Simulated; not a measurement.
# Sb_Li (site 1) (+4) in a 88-atom cell of Li5SbO5 (C2/m), part 3 of 3

One charge state (+4) of a antisite in Li5SbO5 (C2/m), run in a cell of 88 host atoms with 1 Li taken out and 1 Sb put in.

Plane-wave PAW DFT, PBEsol; relaxation and single points of a defect supercell at fixed charge in a uniform background.

So far. Step 2 (Relaxing the atoms, PBEsol): After 80 cycles the residual stands at 2.4, against 2.1 at cycle 41 and a least value of 0.045. The cap of 80 cycles in the input ended the loop.

## Step 4: Single point

Level of this step: plane-wave PAW DFT, PBEsol; single point of a charged defect supercell on the structure relaxed with PBEsol.

Defect states can disperse in a cell of this size, so the energy is taken again at a 2×2×2 shifted mesh, on the relaxed structure. This run also reports how far each state near the gap is spread.

The sampling is now a 2×2×2 shifted mesh.

qp4.point/input.yaml reads:

```yaml
crystal:
  checkpoint: "../qp4.relax_smeared.run"
  host: checkpoint
total_charge: 4
basis:
  ecutwfc: 420
  xc_grid: 2
hamiltonian:
  xc: pbesol
kpoints:
  mp_grid: { grid: [2, 2, 2], shift: [0.5, 0.5, 0.5] }
scf:
  occupations: { method: fermi_dirac, width: 0.01 }
  max_iter: 80
output:
  forces: true
  eigenvalues: true
  charged_corrections:
    epsilon: [3.28, 3.42, 3.24]
    static_epsilon: [[14.06, 0.0, 0.71], [0.0, 11.71, 0.0], [0.71, 0.0, 10.3]]
    defect_position: [0.655726, 0.655726, 0.569986]
  eigenstates: { localisation: true }
  populations: true
checkpoint:
  read: "../qp4.relax_smeared.run"
  write: "../qp4.point.run"
  compress: false
  write_wavefunctions: false
  write_every: 100000
```

Command:

```bash
$ dft run input.yaml --threads 4 --pin off --max-ram 7536MiB --backend cpu --events-out ev --progress --plain --runs-dir out
```

Numbers of over 12 decimals in the logs are rounded to 6 here.

Log:

```text
[...]
crystal.checkpoint: the structure is that of <dir>, a `relax` run, at its step 12: its result, under pbesol at a charge of 4 e; 88 atoms read, 0 with a starting moment; crystal.structure_sha256 for this input is
[...]
Crystal: 88 atoms, lattice volume = 855.080 Å³
Basis set: ecut = 420 eV, 16739 PW (Γ), exchange–correlation on 144×144×160 points (8 copies of the dense FFT grid, shifted against one another)
Bands: 332, of which v1, the nominal top of the filled ones, is band 244 counted from 1 (243 counted from 0)
Symmetry: 1 space group operations
[...]
k-points: 4 of 8 (time reversal used)
[...]
Stability of the state it starts from, as read at its close in the unpolarized treatment: not read negative (Ritz values of 1 − χ₀K, real part plus size of imaginary part, from 1.0 to 1.2, by its mixing steps under no symmetry)
[...]
iter 1 solved again at ethr=1.59e-6 eV; its pass at ethr=3.10e-3 eV (dr2=7.78e-3 eV) is discarded
[...]
SCF iter   8: F=-88113.358762 eV  HF=-88113.358762 eV  |F-HF|=1.74e-8  |Δ(HF+E_count)|=   5.18e-8  Δρ=1.26e-6  dr2=1.78e-8  ethr=2.05e-11  ⟨swp⟩=13.8  Hψ=7047  notcnv=0
SCF 1 converged in 8 iterations: F = -88113.358762 eV  dr2 = 1.78e-8
[...]
SCF converged after 8 iterations
Free energy (F): -88113.358762 eV
[...]
Internal energy: -88113.358762 eV  (E = F + TS)
E sigma→0 (E₀):  -88113.358762 eV
Fermi energy:    6.334319 eV
[...]
--- Forces (eV/Å), atoms counted from 1 ---
  atom   1  Li    -0.00143374     0.00032287     0.00022425
  atom   2  Li    -0.00578598    -0.00014126     0.00406973
  [... 22 atoms left out ...]
  atom  25  Li    -0.00832180    -0.00265214     0.00551432
  [... 12 atoms left out ...]
  atom  38  Li    -0.00358968    -0.00017354    -0.01405552
  [... 5 atoms left out ...]
  atom  44  O      0.01439504    -0.01504505    -0.01772063
  [... 2 atoms left out ...]
  atom  47  Li    -0.00834805     0.00255045     0.00570622
  [... 12 atoms left out ...]
  atom  60  Li    -0.00495759     0.00062649    -0.01327990
  [... 5 atoms left out ...]
  atom  66  O      0.01449492     0.01562249    -0.01867915
  [... 6 atoms left out ...]
  atom  73  O     -0.05383550     0.00023010     0.04921680
  [... 7 atoms left out ...]
  atom  81  Sb     0.07133960    -0.00072542    -0.03479083
  [... 3 atoms left out ...]
  atom  85  O     -0.00212553     0.00008931    -0.01433554
  [... 1 atom left out ...]
  atom  87  O      0.00095826    -0.00138857    -0.06004802
  [... 1 atom left out ...]
  max |Σ_I F_I| component: 6.98e-5 eV/Å
--- Charged-cell corrections in eV (Makov–Payne, q = +4.000 e, ε = [3.280, 3.420, 3.240] of the electrons, [[14.060, 0.000, 0.710], [0.000, 11.710, 0.000], [0.710, 0.000, 10.300]] with the ions) ---
[...]
F Makov-Payne    = n/a  (the rows are of the electrons' constant alone; dft place-levels tells what screens the charge)
[...]
--- Band table (eV) ---
[...]
[... further k-points left out ...]
--- Löwdin populations: 88 sites ---
  site symbol       q [e]
     0     Li      2.2479
     1     Li      2.2398
  [... 22 atoms left out ...]
    24     Li      2.2479
  [... 12 atoms left out ...]
    37     Li      2.2472
  [... 5 atoms left out ...]
    43      O      6.8676
  [... 2 atoms left out ...]
    46     Li      2.2479
  [... 12 atoms left out ...]
    59     Li      2.2472
  [... 5 atoms left out ...]
    65      O      6.8675
  [... 6 atoms left out ...]
    72      O      6.8905
  [... 7 atoms left out ...]
    80     Sb     12.8827
  [... 3 atoms left out ...]
    84      O      6.8229
  [... 1 atom left out ...]
    86      O      6.8399
  [... 1 atom left out ...]
  spilling = 0.008919 (of n_electrons = 488.000000)
```

Run time: 2.2 min. Hardware: 4 threads of Arm Neoverse V1, shared host; peak memory 4.8 GiB.

Under PBEsol at a 2×2×2 shifted mesh the largest force component on this structure is 0.07 eV/Å.

From eigenstates.tsv, first k-point; energies on the run's zero. The participation number counts the atoms that a state is spread over, of 88; bands count from 0.

```
spin  band  energy (eV)  occupation  participation  largest share on  share
both   238        5.335        2.00           22.3               O33   0.07
both   239        5.457        2.00           21.0               O77   0.10
both   240        5.567        2.00           11.0                O8   0.15
both   241        5.573        2.00            9.7               O30   0.16
both   242        5.697        2.00           10.3               O74   0.16
both   243        5.702        2.00            9.9               O30   0.17
both   244        6.971        0.00            7.7              Sb81   0.29
both   245        8.504        0.00           28.0              Sb39   0.07
both   246        8.691        0.00           22.7              Sb83   0.12
both   247        9.553        0.00           40.7              Sb72   0.06
both   248        9.841        0.00           24.0              Sb81   0.14
```

Under PBEsol at the first k-point of a 2×2×2 shifted mesh, the highest filled state is spread over 10 of 88 atoms, and the lowest empty one, 1.27 eV above it, is spread over 8 of 88 atoms.

Löwdin populations of the atoms near the centre, and their excess over far atoms of the same element, which can also hold differences between inequivalent host sites (the log counts sites from 0):

```
atom  distance from the centre (Å)  electrons  excess
Sb81                          0.04     12.883   0.032
 O73                          1.91      6.891  -0.151
 O66                          1.94      6.867  -0.174
 O44                          1.94      6.868  -0.174
 O87                          1.95      6.840  -0.201
 O85                          2.01      6.823  -0.218
Li47                          2.85      2.248  -0.003
Li25                          2.85      2.248  -0.003
```

## Step 5: Summary of results

* charge: +4
* total moment: none, the run has no spin polarisation
* energy gained in the first finished relaxation of this state as set up: 4.98 eV, from the randomly displaced start
* largest displacement from the ideal sites: 0.39 Å
* neighbours of Sb81: O 1.93, O 1.93, O 1.94, O 1.95, O 2.01, Li 2.87, Li 2.87, Li 2.92, Li 2.93 Å
* move of Sb81 off its site: 0.04 Å
* highest filled state at the first k-point: spread over 10 of 88 atoms
* lowest empty state at the first k-point: 1.27 eV above it, spread over 8 of 88 atoms

What this shows: At charge +4 the cell relaxes by 4.98 eV from its start (a figure that depends in part on that start) in its first finished relaxation; after the last one (PBEsol) atoms stand up to 0.39 Å from the ideal sites; at the first k-point the highest filled state is spread over 10 of 88 atoms and the lowest empty one lies 1.27 eV above it. The energy fell by 4.977 eV from the randomly displaced start; against the sites as typed, O19 ends farthest off, by 0.39 Å, once the mean shift is taken out. Fixed occupations did not converge here, and a width of 0.01 eV did. Limits: the images are only 8.1 Å apart; PBEsol makes the gap too small and tends to spread out bound carriers; spin–orbit coupling, which can matter with heavy atoms, is left out.

[Logs are printed without paths, hosts, clocks, repeated set-up lines and the standing remarks that a program may print on its own settings, such as how far it seeks lower states.]

[Hosts, paths, dates, database ids (printed as entryN), source tags and the programs' standing remarks are cut or masked in the printed files.]

[A defect's name tells the site on which it was built; relaxed atoms can leave that site.]

[For some hosts the program warned that the k-mesh of the response run may be too coarse for force constants and the static dielectric constant; such warnings are not shown here.]
